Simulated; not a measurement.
**GdRu2: parallel and opposed starts**

Aim: find out whether GdRu2 carries moments, and which collinear order costs least.

Method: PBEsol with U = 6 eV on Gd f; plane-wave spin-polarised DFT, collinear, default PAW files, self-consistent single point.

## 1. The structure

It takes space group R-3m (No. 166, trigonal). Conventional cell: a = 5.340 Å, b = 5.340 Å, c = 13.046 Å, α = 90.00°, β = 90.00°, γ = 120.00°. Nearest to Gd lie 12 Ru at 3.12 to 3.13 Å and 4 Gd at 3.26 to 3.27 Å. Nearest to Ru lie 6 Ru at 2.66 to 2.67 Å and 6 Gd at 3.13 Å. Nearest to Ru lie 6 Ru at 2.66 to 2.67 Å and 6 Gd at 3.12 to 3.13 Å. Farther neighbours are not listed.

## 2. Start 1: ferro ++

The first start has every moment pointing the same way.

The input, input.yaml:

```yaml
crystal:
  lattice:
    - [2.6698166534, 1.5414193635, 4.3487462335]
    - [-2.6698166534, 1.5414193635, 4.3487462335]
    - [0.0, -3.082838727, 4.3487462335]
  atoms:
    - { symbol: Gd, position: [0.37505074, 0.37505074, 0.37505074], spin: 7.0 }
    - { symbol: Gd, position: [0.62500757, 0.62500757, 0.62500757], spin: 7.0 }
    - { symbol: Ru, position: [0.99999588, 0.99999588, 0.99999588] }
    - { symbol: Ru, position: [4.895e-05, 4.895e-05, 0.50000414] }
    - { symbol: Ru, position: [0.50000414, 4.895e-05, 4.895e-05] }
    - { symbol: Ru, position: [4.895e-05, 0.50000414, 4.895e-05] }
magnetization:
  spin_polarized: true
kpoints:
  mp_grid: { grid: [8, 8, 8] }
hamiltonian:
  xc: pbesol
  hubbard:
    sites: [{ species: Gd, l: f, u_eff: 6.0 }]
    projectors: ortho-atomic
scf:
  occupations: { method: fermi_dirac, width: 0.05 }
  lower_state_search: "off"
checkpoint:
  write: ground.run
  compress: false
  write_wavefunctions: false
  write_every: 100000
```

Run with:

```console
> dft run input.yaml --threads 4 --pin off --max-ram 8192MiB --backend cpu --events-out ev --progress --plain --runs-dir out
```

Numbers of over 12 decimals in the logs are rounded to 6 here.

The program printed:

```text
Engine: dft, aarch64-unknown-linux-gnu
Pseudopotentials: kind: paw
Pseudopotential: Gd, paw, valence charge 18, recommended cutoff 420 eV (normal), Gd.paw
Pseudopotential: Ru, paw, valence charge 16, recommended cutoff 420 eV (normal), Ru.paw
Functional definition: PBEsol
  exchange = pbesol_x
  correlation = pbesol_c
Crystal: 6 atoms, lattice volume = 107.379 Å³
Basis set: ecut = 420 eV, 2085 PW (Γ)
Bands: 69, of which v1, the nominal top of the filled ones, is band 50 counted from 1 (49 counted from 0)
Symmetry: 6 space group operations
Space group: R3m (ITA 160), of the structure as read, at distance tolerance 4.8e-5 Å
Magnetic group: BNS 160.65 (UNI 1295), of the structure as read, at distance tolerance 4.8e-5 Å
k-points: 65 of 512 (time reversal used)
Non-local potential: Gd, projectors of the file, l = 0: 3, l = 1: 2, l = 2: 2, l = 3: 3
Non-local potential: Ru, projectors of the file, l = 0: 3, l = 1: 2, l = 2: 2, l = 3: 1
PAW form: soft (Blöchl's): semilocal exchange-correlation on the pseudo side does not see the compensation charge
PAW frozen core: Gd, regenerated for the run's functional, and the local potential with it (the file was generated under x = pbe(κ = 0.804, μ = 0.219515), c = pbe(β = 0.066725))
PAW frozen core: Ru, regenerated for the run's functional, and the local potential with it (the file was generated under x = pbe(κ = 0.804, μ = 0.219515), c = pbe(β = 0.066725))
PAW one-centre angular grid: Gd, 590 points (default); XC on 64 Gauss nodes
PAW one-centre angular grid: Ru, 590 points (default); XC on 64 Gauss nodes
Initial density: superposition of atomic densities (chi_scale 0.1, normalization cell, long waves kept (reshape's long-wave potential 0.00 eV rms))
Starting moments: Σ|m| = 14 μB on 2 of 6 sites
Initial wavefunctions: pseudopotential atomic-orbital guess
Functional: x = pbesol(κ = 0.804, μ = 0.123457), c = pbesol(β = 0.046)
SCF iter   1: F=—  HF=-41731.596796 eV  |F-HF|=—  |Δ(HF+E_count)|=         —  Δρ=2.45e-1 (↑2.23e-1 ↓2.45e-1)  dr2=1.12e2  dr2_m=4.08e1  M=15.730 μB ∫|m|=16.115 μB  β_m=1.00  ethr=3.10e-3  ⟨swp⟩=5.6  Hψ=28770  notcnv=0  defer=4
preconditioner: auto → Kerker (q_TF=auto, 2.696 Å⁻¹)  [metal: Δε(μ)=0.002 eV  Ē_g=9.461 eV  σ=0.050 eV  W_gap=0.01  n_scr=26 (ndim 8)  ℏωp=28.7 eV  f_vac=0.000  D(μ)=7.77/eV (n_scr^D=64)]
spin=Collinear: Kerker preconditioning applied to the charge; magnetization (m = ρ↑ − ρ↓) channel mixes plain (no charge-response kernel on spin).
SCF iter   2: F=—  HF=-41711.827883 eV  |F-HF|=—  |Δ(HF+E_count)|=    1.98e1  Δρ=5.00e-2 (↑4.49e-2 ↓5.00e-2)  dr2=1.22e1  dr2_m=3.46e-1  M=14.301 μB ∫|m|=15.469 μB  β_m=0.30  ethr=3.10e-3  ⟨swp⟩=3.1  Hψ=20573  notcnv=0  defer=221
SCF iter   3: F=—  HF=-41716.734220 eV  |F-HF|=—  |Δ(HF+E_count)|=    4.91e0  Δρ=2.40e-2 (↑1.66e-2 ↓2.40e-2)  dr2=5.13e-1  dr2_m=2.23e-1  M=14.002 μB ∫|m|=15.251 μB  β_m=0.30  ethr=3.10e-3  ⟨swp⟩=2.6  Hψ=16765  notcnv=0  defer=329
SCF iter   4: F=—  HF=-41719.912413 eV  |F-HF|=—  |Δ(HF+E_count)|=    3.18e0  Δρ=1.53e-2 (↑1.10e-2 ↓1.53e-2)  dr2=1.87e-1  dr2_m=1.15e-1  M=13.910 μB ∫|m|=15.253 μB  β_m=0.30  ethr=5.13e-4  ⟨swp⟩=2.2  Hψ=16430  notcnv=0  defer=745
SCF iter   5: F=—  HF=-41721.366794 eV  |F-HF|=—  |Δ(HF+E_count)|=    1.45e0  Δρ=8.99e-3 (↑8.18e-3 ↓8.99e-3)  dr2=2.52e-2  dr2_m=6.47e-2  M=13.845 μB ∫|m|=15.289 μB  β_m=0.30  ethr=1.87e-4  ⟨swp⟩=3.5  Hψ=17535  notcnv=0  defer=756
SCF iter   6: F=—  HF=-41722.037599 eV  |F-HF|=—  |Δ(HF+E_count)|=   6.71e-1  Δρ=6.44e-3 (↑6.44e-3 ↓5.62e-3)  dr2=5.11e-3  dr2_m=3.42e-2  M=13.790 μB ∫|m|=15.312 μB  β_m=0.30  ethr=2.52e-5  ⟨swp⟩=2.8  Hψ=14521  notcnv=0  defer=739
Mixer restart at iter 6: flushing history
spin-set hold released at iteration 6 (site moments contracting): the magnetisation degrees of freedom join the quasi-Newton model from the next iteration; the mixer history was flushed
SCF iter   7: F=—  HF=-41722.369489 eV  |F-HF|=—  |Δ(HF+E_count)|=   3.32e-1  Δρ=4.74e-3 (↑4.74e-3 ↓3.80e-3)  dr2=2.67e-3  dr2_m=1.71e-2  M=13.743 μB ∫|m|=15.332 μB  β_m=0.65  ethr=5.11e-6  ⟨swp⟩=2.9  Hψ=14969  notcnv=0  defer=741
SCF iter   8: F=—  HF=-41722.702067 eV  |F-HF|=—  |Δ(HF+E_count)|=   3.33e-1  Δρ=2.56e-3 (↑2.56e-3 ↓2.38e-3)  dr2=4.34e-2  dr2_m=1.14e-3  M=13.597 μB ∫|m|=15.413 μB  β_m=0.53  ethr=2.67e-6  ⟨swp⟩=3.7  Hψ=19253  notcnv=0  defer=732
SCF iter   9: F=—  HF=-41722.699299 eV  |F-HF|=—  |Δ(HF+E_count)|=   2.77e-3  Δρ=1.10e-3 (↑1.10e-3 ↓1.09e-3)  dr2=1.82e-3  dr2_m=9.57e-4  M=13.591 μB ∫|m|=15.422 μB  β_m=0.69  ethr=2.67e-6  ⟨swp⟩=2.3  Hψ=16324  notcnv=0  defer=736
SCF iter  10: F=—  HF=-41722.699604 eV  |F-HF|=—  |Δ(HF+E_count)|=   3.04e-4  Δρ=7.25e-4 (↑7.25e-4 ↓6.15e-4)  dr2=6.41e-5  dr2_m=4.26e-4  M=13.564 μB ∫|m|=15.454 μB  β_m=0.84  ethr=1.82e-6  ⟨swp⟩=1.8  Hψ=9401  notcnv=0  defer=736
SCF iter  11: F=—  HF=-41722.700013 eV  |F-HF|=—  |Δ(HF+E_count)|=   4.10e-4  Δρ=4.60e-4 (↑2.68e-4 ↓4.60e-4)  dr2=2.66e-4  dr2_m=1.04e-4  M=13.529 μB ∫|m|=15.499 μB  β_m=0.84  ethr=6.41e-8  ⟨swp⟩=2.4  Hψ=16328  notcnv=0  defer=740
SCF iter  12: F=—  HF=-41722.700018 eV  |F-HF|=—  |Δ(HF+E_count)|=   4.29e-6  Δρ=1.41e-4 (↑1.41e-4 ↓1.18e-4)  dr2=3.27e-6  dr2_m=1.61e-5  M=13.510 μB ∫|m|=15.529 μB  β_m=0.92  ethr=6.41e-8  ⟨swp⟩=2.4  Hψ=15801  notcnv=0  defer=740
SCF iter  13: F=—  HF=-41722.700038 eV  |F-HF|=—  |Δ(HF+E_count)|=   2.00e-5  Δρ=4.65e-5 (↑2.96e-5 ↓4.65e-5)  dr2=3.72e-6  dr2_m=7.22e-7  M=13.501 μB ∫|m|=15.545 μB  β_m=0.78  ethr=3.27e-9  ⟨swp⟩=3.2  Hψ=17589  notcnv=0  defer=740
SCF iter  14: F=—  HF=-41722.700037 eV  |F-HF|=—  |Δ(HF+E_count)|=   7.80e-7  Δρ=1.27e-5 (↑1.27e-5 ↓1.08e-5)  dr2=5.38e-7  dr2_m=5.98e-8  M=13.499 μB ∫|m|=15.548 μB  β_m=0.89  ethr=3.27e-9  ⟨swp⟩=2.0  Hψ=13594  notcnv=0  defer=740
iter 15 met the thresholds in force, and the SCF goes on: an eigenvalue changes by 0.65 meV, over its tolerance of 0.50 meV (output.eigenvalues, Limitations)
SCF iter  15: F=-41722.700037 eV  HF=-41722.700037 eV  |F-HF|=2.27e-8  |Δ(HF+E_count)|=   1.55e-8  Δρ=2.30e-6 (↑2.25e-6 ↓2.30e-6)  dr2=2.81e-8  dr2_m=6.34e-10  M=13.498 μB ∫|m|=15.550 μB  β_m=0.95  ethr=1.00e-10  ⟨swp⟩=2.3  Hψ=24915  notcnv=0
SCF iter  16: F=-41722.700037 eV  HF=-41722.700037 eV  |F-HF|=2.60e-9  |Δ(HF+E_count)|=   1.44e-9  Δρ=7.33e-7 (↑7.33e-7 ↓6.30e-7)  dr2=3.01e-9  dr2_m=5.41e-11  M=13.498 μB ∫|m|=15.549 μB  ethr=2.81e-11  ⟨swp⟩=1.2  Hψ=22862  notcnv=0
SCF 1 converged in 16 iterations: F = -41722.700037 eV  dr2 = 3.01e-9
  greatest PAW one-centre occupation: 0.999 electrons in one spin orbital (limit 2), on the Ru atom at site 4 (counted from 0), in its partial waves of l = 0
SCF converged after 16 iterations
an eigenvalue changed by more than its tolerance at an iteration that met the thresholds in force, so the SCF went on 1 time: the last check found none over its tolerance
Magnetization: 13.4982 μB (56.7491 up, 43.2509 down)
Absolute magnetization: 15.5495 μB (∫|ρ↑−ρ↓|, with the PAW one-centre terms)
Spin contamination: 0.6517 ħ² per cell (⟨S²⟩ above its minimum at these occupations)
Per-site moments (μB) at R_I (Å): [(7.115123, 1.288960), (7.115167, 1.289062), (-0.249701, 1.099306), (-0.248197, 1.099306), (-0.248197, 1.099306), (-0.248197, 1.099306)]
Free energy (F): -41722.700037 eV
Harris-Foulkes:  -41722.700037 eV  (|F-HF|=2.60e-9)
Internal energy: -41722.645878 eV  (E = F + TS)
E sigma→0 (E₀):  -41722.672957 eV
Entropy (-TS):   -0.054159 eV (-9.026 meV/atom)
Fermi energy:    19.027567 eV
--- Per-component energies (eV) ---
  E_band       = -300.968954
  E_kinetic    = 2874.181626
  E_local      = -9188.370005  (includes V_loc(G=0)·N_el)
  E_nonlocal   = 1957.635067
  E_hartree    = 3330.475140
  E_xc         = -1224.368913
  E_vxc        = -1463.560497  (∫ρ·V_xc dr)
  E_hubbard    = 0.260942  (on-site DFT+U / exact-exchange correction)
  E_vhub       = -41.650125  (the Hubbard potential's part of the band-sum identity)
  E_paw        = -26289.403190  (= ΣΔE_a)
  E_vpaw       = -1100.154514  (= ΣTr[D̂ρ^β])
  E_aug_tail   = -0.000839  (compensation charges beyond the density's cutoff)
  E_ewald      = -13185.391232
  E_core_change = 2.335526  (= ΣΔE_core)
  E_smearing   = -0.054159  (= −TS)
  E_closure    = 0.000000  (closes the sum)
  Σ components = -41722.700037   (vs F -41722.700037, Δ=0.00e0)
Occupation matrices written to <dir>
```

The job ended after 42 s (4 threads of Arm Neoverse V2, shared host; peak memory 1 GiB; 2.7 min of CPU time).

In the SCF lines HF is the Harris–Foulkes energy and dr2 the Hartree energy of the density residual, in eV; the loop may stop once dr2 is under the threshold and the program's other checks hold. Hψ counts applications of the Hamiltonian.

Site moment by atom:

```
atom  site moment (μB)
 Gd1              7.12
 Gd2              7.12
 Ru3             -0.25
 Ru4             -0.25
 Ru5             -0.25
 Ru6             -0.25
```

The run ends ferromagnetic, with moments up to 7.12 μB.

## 3. Start 2: antiferro +−

Now an order with opposed moments, at the same cutoff and smearing.

input.yaml: that of step 2 with these lines changed.

```diff
@@ -7,3 +7,3 @@
     - { symbol: Gd, position: [0.37505074, 0.37505074, 0.37505074], spin: 7.0 }
-    - { symbol: Gd, position: [0.62500757, 0.62500757, 0.62500757], spin: 7.0 }
+    - { symbol: Gd, position: [0.62500757, 0.62500757, 0.62500757], spin: -7.0 }
     - { symbol: Ru, position: [0.99999588, 0.99999588, 0.99999588] }
```

The program printed:

```text
[...]
Crystal: 6 atoms, lattice volume = 107.379 Å³
Basis set: ecut = 420 eV, 2085 PW (Γ)
Bands: 69, of which v1, the nominal top of the filled ones, is band 50 counted from 1 (49 counted from 0)
Symmetry: 6 space group operations
[...]
k-points: 65 of 512 (time reversal used)
[...]
Starting moments: Σ|m| = 14 μB on 2 of 6 sites
Starting magnetic order: compensated ferrimagnet; no operation exchanges its spin sublattices
[...]
SCF iter   1: F=—  HF=-41731.876853 eV  |F-HF|=—  |Δ(HF+E_count)|=         —  Δρ=2.35e-1 (↑2.35e-1 ↓2.35e-1)  dr2=1.15e2  dr2_m=4.07e1  M=0.000 μB ∫|m|=15.498 μB  β_m=1.00  ethr=3.10e-3  ⟨swp⟩=5.7  Hψ=29554  notcnv=0  defer=41
[...]
SCF iter  14: F=-41722.664444 eV  HF=-41722.664444 eV  |F-HF|=3.18e-9  |Δ(HF+E_count)|=   6.08e-8  Δρ=1.46e-6 (↑1.46e-6 ↓1.46e-6)  dr2=6.63e-9  dr2_m=4.55e-10  M=0.000 μB ∫|m|=14.409 μB  ethr=1.00e-10  ⟨swp⟩=3.5  Hψ=20387  notcnv=0
SCF 1 converged in 14 iterations: F = -41722.664444 eV  dr2 = 6.63e-9
[...]
SCF converged after 14 iterations
Magnetization: 0.0000 μB (50.0000 up, 50.0000 down)
Absolute magnetization: 14.4115 μB (∫|ρ↑−ρ↓|, with the PAW one-centre terms)
[...]
Per-site moments (μB) at R_I (Å): [(7.075943, 1.288960), (-7.075978, 1.289062), (2.125781775932779e-5, 1.099306), (-9.518987561682039e-7, 1.099306), (-9.518987559170608e-7, 1.099306), (-9.518987561091244e-7, 1.099306)]
Free energy (F): -41722.664444 eV
[...]
Internal energy: -41722.603788 eV  (E = F + TS)
E sigma→0 (E₀):  -41722.634116 eV
Entropy (-TS):   -0.060656 eV (-10.109 meV/atom)
Fermi energy:    19.019097 eV
[...]
Occupation matrices written to <dir>
```

It took 33 s on 4 threads; peak memory 1.1 GiB.

Site moment by atom:

```
atom  site moment (μB)
 Gd1              7.08
 Gd2             -7.08
 Ru3              0.00
 Ru4              0.00
 Ru5              0.00
 Ru6              0.00
```

The run ends antiferromagnetic, with moments up to 7.08 μB, 5.93 meV an atom above the first run in free energy.

## 4. Order 3, typed as antiferro q=(1/2,1/2,1/2) +−+−

Wavevectors q are in fractions of the reciprocal vectors of the first cell as typed.

The cell is doubled to 12 atoms to hold this order.

input.yaml, the sections that differ from step 3:

```yaml
crystal:
  lattice:
    - [5.3396333068, 3.082838727, 8.697492467]
    - [0.0, 3.082838727, 8.697492467]
    - [2.6698166534, -1.5414193635, 8.697492467]
  atoms:
    - { symbol: Gd, position: [0.81247463, 0.37505074, 0.37505074], spin: 7.0 }
    - { symbol: Gd, position: [0.31247463, 0.37505074, 0.37505074], spin: -7.0 }
    - { symbol: Gd, position: [0.687496215, 0.62500757, 0.62500757], spin: 7.0 }
    - { symbol: Gd, position: [0.187496215, 0.62500757, 0.62500757], spin: -7.0 }
    - { symbol: Ru, position: [0.50000206, 0.99999588, 0.99999588] }
    - { symbol: Ru, position: [2.06e-06, 0.99999588, 0.99999588] }
    - { symbol: Ru, position: [0.74999793, 4.895e-05, 0.50000414] }
    - { symbol: Ru, position: [0.24999793, 4.895e-05, 0.50000414] }
    - { symbol: Ru, position: [0.24995312, 4.895e-05, 4.895e-05] }
    - { symbol: Ru, position: [0.74995312, 4.895e-05, 4.895e-05] }
    - { symbol: Ru, position: [0.74999793, 0.50000414, 4.895e-05] }
    - { symbol: Ru, position: [0.24999793, 0.50000414, 4.895e-05] }
kpoints:
  mp_grid: { grid: [4, 8, 8] }
# magnetization, hamiltonian, scf, checkpoint: as in step 3
```

The program printed:

```text
[...]
Free energy (F): -83445.341428 eV
[...]
Internal energy: -83445.222183 eV  (E = F + TS)
E sigma→0 (E₀):  -83445.281806 eV
Entropy (-TS):   -0.119245 eV (-9.937 meV/atom)
Fermi energy:    19.019344 eV
[...]
Occupation matrices written to <dir>
[key lines of the parts left out:]
SCF converged after 16 iterations
Magnetization: 0.0000 μB (100.0000 up, 100.0000 down)
```

It took 48 s on 4 threads; peak memory 1.9 GiB.

Site moment by atom:

```
atom  site moment (μB)
 Gd1              7.08
 Gd2             -7.08
 Gd3              7.08
 Gd4             -7.08
 Ru5              0.00
 Ru6              0.00
 Ru7              0.11
 Ru8             -0.11
 Ru9              0.11
Ru10             -0.11
Ru11              0.11
Ru12             -0.11
```

The run ends antiferromagnetic, with moments up to 7.08 μB, 4.89 meV an atom above the first run in free energy.

(Continued in part 2 of 2.)

[Logs and program files are shortened in this print: banners, set-up blocks, solver, clock and traceback lines can be left out without a mark of their own.]

[Logs are printed without paths, hosts, clocks, repeated set-up lines and the standing remarks that a program may print on its own settings, such as how far it seeks lower states.]

[Hosts, paths, dates, database ids (printed as entryN), source tags and the programs' standing remarks are cut or masked in the printed files.]

[Where a cell is said to come from a database of computed structures, the database is the Materials Project.]
